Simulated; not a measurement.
# V_O (−1) in a 54-atom cell of SrO (Fm-3m), part 2 of 2

One charge state (−1) of a vacancy in SrO (Fm-3m), run in a cell of 54 host atoms with 1 O taken out.

Plane-wave PAW DFT, r2SCAN; relaxation and single points of a defect supercell at fixed charge in a uniform background.

So far: Set-up; Geometry, r2SCAN.

### 3. Single point

Level of this step: plane-wave PAW DFT, r2SCAN; single point of a charged defect supercell on the structure relaxed with r2SCAN; PAW set soft_1.

The relaxed structure is kept and the sampling changed to a 2×2×2 shifted mesh. This run also reports how far each state near the gap is spread, and the spin density at the nuclei.

The sampling is now a 2×2×2 shifted mesh.

qm1_M1.point/input.yaml

```yaml
crystal:
  checkpoint: "../qm1_M1.relax.run"
  host: checkpoint
total_charge: -1
basis:
  ecutwfc: 500
  xc_grid: 2
hamiltonian:
  xc: r2scan
  pseudopotentials: { kind: paw, paw: { folder: soft_1 } }
kpoints:
  mp_grid: { grid: [2, 2, 2], shift: [0.5, 0.5, 0.5] }
magnetization:
  spin_polarized: true
  initial_magnetization: 1
  spin_locking: { lock_magnetization: hard }
scf:
  occupations: { method: fermi_dirac, width: 0.01 }
  max_iter: 100
output:
  forces: true
  eigenvalues: true
  charged_corrections:
    epsilon: 3.86
    static_epsilon: 21.43
    defect_position: [0.666667, 0.666667, 0.333333]
  eigenstates: { localisation: true }
  populations: true
  efg: {}
  band_densities: [{ bands: [v1, v1] }, { bands: [c1, c1] }]
  write_density: true
  write_potential: true
  volumetric_format: npy
checkpoint:
  read: "../qm1_M1.relax.run"
  write: "../qm1_M1.point.run"
  compress: false
  write_wavefunctions: false
  write_every: 100000
```

Command:

```console
$ dft run input.yaml --threads 4 --pin off --max-ram 15073MiB --backend cpu --events-out ev --progress --plain --runs-dir out
```

Numbers of over 12 decimals in the logs are rounded to 6 here.

The log of the run:

```text
[...]
crystal.checkpoint: the structure is that of <dir>, a `relax` run, at its step 20: its result, under r2scan at a charge of -1 e; 53 atoms read, 0 with a starting moment; crystal.structure_sha256 for this input is
Sr: output.efg is read without spin–orbit coupling, which moves field gradients at and beside such atoms by some per cent and up to a factor of two; PAW files take it under magnetization.noncollinear and magnetization.spin_orbit
[...]
Crystal: 53 atoms, lattice volume = 1013.522 Å³
Basis set: ecut = 500 eV, 25821 PW (Γ), exchange–correlation on 180×180×180 points (8 copies of the dense FFT grid, shifted against one another)
Bands: 267, of which v1, the nominal top of the filled ones, is band 214 counted from 1 (213 counted from 0)
Symmetry: 1 space group operations
[...]
k-points: 4 of 8 (time reversal used)
[...]
Stability of the state it starts from, as read at its close in the collinear treatment: not read, because the mixer in use, unlike msr1, does not test its closes by its own steps (another_mixer); its run was given moments
Starting moments: Σ|m| = 1 μB on 53 of 53 sites; this step starts from the density that it was given
[...]
SCF iter  10: F=-110845.978830 eV  HF=-110845.978830 eV  |F-HF|=1.79e-8  |Δ(HF+E_count)|=   6.53e-8  Δρ=1.35e-6 (↑1.31e-6 ↓1.35e-6)  dr2=6.61e-8  dr2_τ=5.70e-10  dr2_m=3.37e-10  M=1.000 μB ∫|m|=1.165 μB  ethr=2.34e-11  ⟨swp⟩=17.6  Hψ=17542  notcnv=0
SCF 1 converged in 10 iterations: F = -110845.978830 eV  dr2 = 6.61e-8
[...]
this state was not tested for a lower state beside it, because the mixer in use, unlike msr1, does not test its closes by its own steps (another_mixer; see scf.mixing.algorithm and scf.lower_state_search)
SCF converged after 10 iterations
Magnetization: 1.0000 μB (214.0000 up, 213.0000 down)
Absolute magnetization: 1.1588 μB (∫|ρ↑−ρ↓|, with the PAW one-centre terms)
[...]
Per-site moments (μB) at R_I (Å): [(0.010060, 1.084168), (-0.00161638, 1.051351), (0.010062, 1.084077), [... 50 left out ...]
Free energy (F): -110845.978830 eV
[...]
Internal energy: -110845.976436 eV  (E = F + TS)
E sigma→0 (E₀):  -110845.977633 eV
Entropy (-TS):   -0.002394 eV (-0.045 meV/atom)
Fermi energy:    10.606699 (↑ 10.699561, ↓ 10.014878) eV
[...]
--- Forces (eV/Å), atoms counted from 1 ---
  atom   1  Sr     0.04544360    -0.05827969     0.02040026
  atom   2  O     -0.01296705     0.04271184     0.02304418
  [... 24 atoms left out ...]
  atom  27  Sr     0.04413949    -0.04079746     0.10835884
  [... 3 atoms left out ...]
  atom  31  Sr    -0.03580170     0.10491599     0.04050572
  [... 1 atom left out ...]
  atom  33  Sr    -0.09781831     0.03757610    -0.04311892
  atom  34  O      0.02188332    -0.06539304    -0.00232105
  [... 1 atom left out ...]
  atom  36  O      0.02689804     0.00325985    -0.03139660
  [... 6 atoms left out ...]
  atom  43  Sr     0.09781778     0.04660153    -0.03599901
  [... 1 atom left out ...]
  atom  45  Sr    -0.04605314    -0.10637903     0.04194791
  atom  46  O     -0.00146842     0.02410084    -0.06748295
  [... 2 atoms left out ...]
  atom  49  Sr     0.03551541    -0.03827546    -0.10706191
  atom  50  O     -0.06381550    -0.00446355     0.02454710
  [... 3 atoms left out ...]
  max |Σ_I F_I| component: 1.21e-2 eV/Å
--- PAW observables at the nuclei: V_zz in 10²¹ V/m², potentials from the cell's mean, atoms counted from 1 ---
  [... 52 lines on atoms farther from the defect left out ...]
  atom  27  Sr V_zz =    -0.207869   η = 0.7303   by run symmetry: allowed
            electrostatic potential = -5509.617788 V   contact ρ = 414138.298309 e/Å³   contact ρ_s (e/Å³): all electrons -0.037810, valence -0.046049
  [... 6 lines on atoms farther from the defect left out ...]
  atom  31  Sr V_zz =    -0.203609   η = 0.7993   by run symmetry: allowed
[...]
atom  33  Sr V_zz =    -0.188465   η = 0.9785   by run symmetry: allowed
[...]
atom  34  O  V_zz =    -0.254114   η = 0.9108   by run symmetry: allowed
[...]
atom  36  O  V_zz =    -0.209261   η = 0.8662   by run symmetry: allowed
[...]
atom  43  Sr V_zz =    -0.194287   η = 0.8901   by run symmetry: allowed
[...]
atom  45  Sr V_zz =    -0.197270   η = 0.8063   by run symmetry: allowed
[...]
atom  46  O  V_zz =    -0.252592   η = 0.8607   by run symmetry: allowed
[...]
atom  49  Sr V_zz =    -0.207347   η = 0.7164   by run symmetry: allowed
[...]
atom  50  O  V_zz =    -0.253286   η = 0.8740   by run symmetry: allowed
[...]
--- Charged-cell corrections in eV (Makov–Payne, q = -1.000 e, ε = 3.860 of the electrons, 21.430 with the ions) ---
[...]
E_corr1          = +0.536327  (monopole, q²α_M/2εL)
  F Makov-Payne    = n/a  (the rows are of the electrons' constant alone; dft place-levels tells what screens the charge)
[...]
--- Band table (eV; the first three rows and the last of 8) ---
[...]
[... further k-points left out ...]
--- Löwdin populations: 53 sites ---
  site symbol       q [e]    m [muB]
     0     Sr      8.3444     0.0011
     1      O      7.3708    -0.0025
  [... 24 atoms left out ...]
    26     Sr      8.4989     0.0016
  [... 3 atoms left out ...]
    30     Sr      8.4991     0.0016
  [... 1 atom left out ...]
    32     Sr      8.4991     0.0016
    33      O      7.3726    -0.0025
  [... 1 atom left out ...]
    35      O      7.3716    -0.0022
  [... 6 atoms left out ...]
    42     Sr      8.4993     0.0017
  [... 1 atom left out ...]
    44     Sr      8.4991     0.0017
    45      O      7.3728    -0.0025
  [... 2 atoms left out ...]
    48     Sr      8.4992     0.0017
    49      O      7.3728    -0.0025
  [... 3 atoms left out ...]
  spilling = 0.021362 (of n_electrons = 427.000000)
--- Band densities, each state counted as filled ---
  window                                       electrons  max residual (eV)  cut levels
  bands: [v1, v1]                    1.000000 + 1.000000             4.5e-4           0
  bands: [c1, c1]                    1.000000 + 1.000000             2.1e-4           0
```

It took 5.1 min on 4 threads of Arm Neoverse V2, shared host; peak memory 6.9 GiB.

Under r2SCAN at a 2×2×2 shifted mesh the largest force component on this structure is 0.11 eV/Å, so it isn't at rest in these settings.

From eigenstates.tsv, first k-point; energies on the run's zero. The participation number counts the atoms that a state is spread over, of 53; bands count from 0.

```
spin  band  energy (eV)  occupation  participation  largest share on  share
down   207        6.302        1.00           23.0                O6   0.09
down   208        6.304        1.00           21.4               O42   0.07
down   209        6.306        1.00           23.3                O6   0.08
down   210        6.408        1.00           23.0               O26   0.06
down   211        6.408        1.00           22.9               O26   0.06
down   212        9.405        1.00           10.0              Sr31   0.13
down   213       10.737        0.00           47.8              Sr13   0.03
down   214       10.759        0.00           48.1              Sr35   0.03
down   215       10.784        0.00           47.1               Sr5   0.03
down   216       11.078        0.00           49.9              Sr27   0.03
down   217       11.188        0.00           46.7               Sr5   0.03
  up   208        6.304        1.00           21.4               O42   0.07
  up   209        6.308        1.00           23.4                O6   0.08
  up   210        6.410        1.00           22.9               O26   0.06
  up   211        6.410        1.00           22.8               O26   0.06
  up   212        9.390        1.00           10.1              Sr43   0.13
  up   213       10.684        0.83           47.8              Sr13   0.03
  up   214       10.717        0.15           48.1              Sr37   0.03
  up   215       10.741        0.02           47.0               Sr5   0.03
  up   216       11.045        0.00           49.6              Sr49   0.03
  up   217       11.135        0.00           46.7               Sr5   0.03
  up   218       11.162        0.00           46.7               Sr5   0.03
```

Löwdin populations of the atoms near the centre, and their excess over far atoms of the same element, which can also hold differences between inequivalent host sites (the log counts sites from 0):

```
atom  distance from the centre (Å)  electrons  excess
Sr27                          2.77      8.499   0.154
Sr43                          2.77      8.499   0.155
Sr31                          2.77      8.499   0.155
Sr33                          2.77      8.499   0.155
Sr45                          2.77      8.499   0.155
Sr49                          2.78      8.499   0.155
 O46                          3.78      7.373   0.005
 O34                          3.78      7.373   0.005
```

The atoms' spheres hold 0.23 of the 1 μB, none over 0.02 μB.

Contact couplings A = (2/3) μ0 ge μB gN μN ρs / (2S h), for each element's most abundant magnetic isotope:

```
atom  isotope  distance from the centre (Å)  contact spin density (e/Å³)  A (MHz)
Sr13     87Sr                          5.94                      -0.0707      2.0
Sr21     87Sr                          5.93                      -0.0704      2.0
Sr47     87Sr                          5.94                      -0.0704      2.0
 Sr9     87Sr                          5.93                      -0.0654      1.9
Sr37     87Sr                          5.94                      -0.0654      1.9
Sr41     87Sr                          5.93                      -0.0652      1.9
 Sr3     87Sr                          5.93                      -0.0652      1.9
Sr35     87Sr                          5.94                      -0.0652      1.9
Sr17     87Sr                          5.93                      -0.0651      1.9
Sr23     87Sr                          5.93                      -0.0651      1.9
```

Valence density in the ac plane at fractional y = 0.667, through the centre, with atoms of O within 0.45 Å of it. It is the smooth field of the valence electrons, not physical close to the nuclei.

Ten steps, logarithmic in the rise over the least value, from '_' (0.0 e/Å³) to '@' (7.2 e/Å³), each cell a mean:
```
@@%%**--..____..--**%%@@%%++::______..==##@@@@##==::______::++##
****++--..______..::==****==::..______..--++**++==::________::==
::----::..__________..::--::..__________..::::--::..__________..
________________________________________________________________
______________......________________......________________......
::..________..::--==--::..________..--====--::__________..--====
##==::______..--++####**==..______..--**####++--..______::==**##
@@%%++::______::++%%@@@@##--..____..--**@@@@@@**--..____..==##@@
@@%%**--..____..--**%%@@%%++::______..==**%%@@##==::______::++##
****++--..______..::==**++==::..______..--++**++==::________::==
::::::::..__________..::::::..____________..::::::..__________..
________________________________________________________________
______________......______________________________________......
--..________..::--==--::..______________________________..--====
##++::______..--++####**--..____________________________::==**%%
@@%%++::______::++%%@@@@##--..__________......__________..==##@@
@@%%**--..____..--**%%@@%%++::____________....____________::==##
++**++--..______..::++****==::..____________________________::--
::::::::..__________..::::::..________________________________..
________________________________________________________________
______________......________________......________________......
::..________..::--==--::..________..::--==--..__________..--====
**==::______..--++####**==..______..--**####++::..______::==**##
@@%%++::______::++%%@@@@##==..____..--**@@@@%%++::______..==##@@
```
Columns run along a (11.3 Å), rows up along c (11.3 Å). Atoms in or near the plane, at fractional coordinates: O at (0.00, 0.00), O at (0.00, 0.33), O at (0.00, 0.67), O at (0.33, 0.00), O at (0.33, 0.33), O at (0.33, 0.67), O at (0.67, 0.00), O at (0.67, 0.67).

Electrostatic potential energy in the ac plane at fractional y = 0.667, through the centre, with atoms of O within 0.45 Å of it. With pseudopotentials it is smooth inside the atoms' cores, unlike the true potential.

Values in eV, 13 rows by 16 columns, each cell a mean:
```
-16   5  10   9   8 -12  -3  11   9  10  -6 -11  11   9  10   3
 11  11  10   8   9  11  11  11   9   9  10  11  11   9   8  10
 10   8   9  10  11  10   9   9  10  11  11   9   8   9  11  11
  0  10   9  11  -3  -7   9   9  10   6 -11   5  10   9  11  -8
-24   6  10  10   2 -23  -4  11  10   9 -16 -17  11  10  11  -7
  9  11  10   8  10  10  11  11   9  10  11  10  11   9   8  10
 10   9   9  10  10  10  10  10  10  10  11  10   9  10  10  10
  8   9   9  11   5   5  11   9  11  12  12  11  10  10  11   2
-23   7  10  11  -5 -26   0  11  11  12  12  12  12  10  11 -15
 -1   9  10   9  10   1   5  11   9  10  12  12  12  10  10   9
 10  10  10   9   9  10  10  10   9  10  10  11  10  10   9  10
 11   9   9  11  11  11   9   8  10  11  11  11   9  10  12  10
-12  10   9  11  -6 -19   5  10  10   4 -21  -2  11  10  11 -16
```
Columns run along a (11.3 Å; values clipped at the 3rd and 97th percentile), rows up along c (11.3 Å). Atoms in or near the plane, at fractional coordinates: O at (0.00, 0.00), O at (0.00, 0.33), O at (0.00, 0.67), O at (0.33, 0.00), O at (0.33, 0.33), O at (0.33, 0.67), O at (0.67, 0.00), O at (0.67, 0.67).

From the caveats of place-levels on the r2SCAN run of this state at a 2×2×2 shifted mesh, each cut to its opening words:

- charge −1 (1 μB): it parts from the run at its places by a charge that spreads by about 4.3 Å along one vector (1.6 Å or more is wide), by its potential at epsilon 3.86, taken [...]
- charge −1 (1 μB): a band-filling correction moves a carrier to the host's band edge, which changes its energy by -0.251 eV
- charge −1 (1 μB): its alignment with the host at atomic sites is doubtful: the cell is too small to show whether the defect's potential has decayed: take a larger one
- charge −1 (1 μB): its moments are held at its close (magnetization.spin_locking), by a field of 0.085 eV a Bohr magneton, and its energy and levels are of the state that this [...]
- charge −1 (1 μB): flagged: stability check not made

### 4. What came out

| Property | Result |
| --- | --- |
| charge | −1 |
| total moment | 1.00 μB, locked in the input |
| energy gained in the first finished relaxation of this state as set up | 0.55 eV, from the randomly displaced start |
| largest displacement from the ideal sites | 0.12 Å |
| atoms nearest to the centre | Sr 2.77, Sr 2.77, Sr 2.77, Sr 2.77, Sr 2.77, Sr 2.78 Å |
| states at the filling edge | filled in part |

**Reading.** At charge −1 the cell relaxes by 0.55 eV from its start (a figure that depends in part on that start) in its first finished relaxation; after the last one (r2SCAN) atoms stand up to 0.12 Å from the ideal sites. place-levels (r2SCAN) holds charge −1 at 1 μB, and puts (0/−1) at 3.85 eV (with band filling) above the valence top, with a gap of 3.81 eV. The energy fell by 0.551 eV from the randomly displaced start; against the sites as typed, Sr27 ends farthest off, by 0.12 Å, once the mean shift is taken out. Against a neutral run at the same places, place-levels reads the difference in charge as wide (4.33 Å where it is widest against the cell, wide from 1.59 Å); the carrier so read can be that of either run. Under r2SCAN at a 2×2×2 shifted mesh, some levels at the filling edge are filled in part, under a smearing of 0.01 eV. Under r2SCAN at a 2×2×2 shifted mesh, the place-levels run that reads this state adds a band-filling term of -0.25 eV, which it does where it finds carriers beyond a band edge of the host. Under r2SCAN the spin or a carrier reads as spread out; as far as it is, those hyperfine couplings shrink as the cell grows and aren't those of a centre alone. What this leaves open: r2SCAN makes the gap too small and tends to spread out bound carriers; force components of up to 0.11 eV/Å remain in a run at the final settings.

[Logs are printed without paths, hosts, clocks, repeated set-up lines and the standing remarks that a program may print on its own settings, such as how far it seeks lower states.]

[Hosts, paths, dates, database ids (printed as entryN), source tags and the programs' standing remarks are cut or masked in the printed files.]

[A defect's name tells the site on which it was built; relaxed atoms can leave that site.]

[For some hosts the program warned that the k-mesh of the response run may be too coarse for force constants and the static dielectric constant; such warnings are not shown here.]
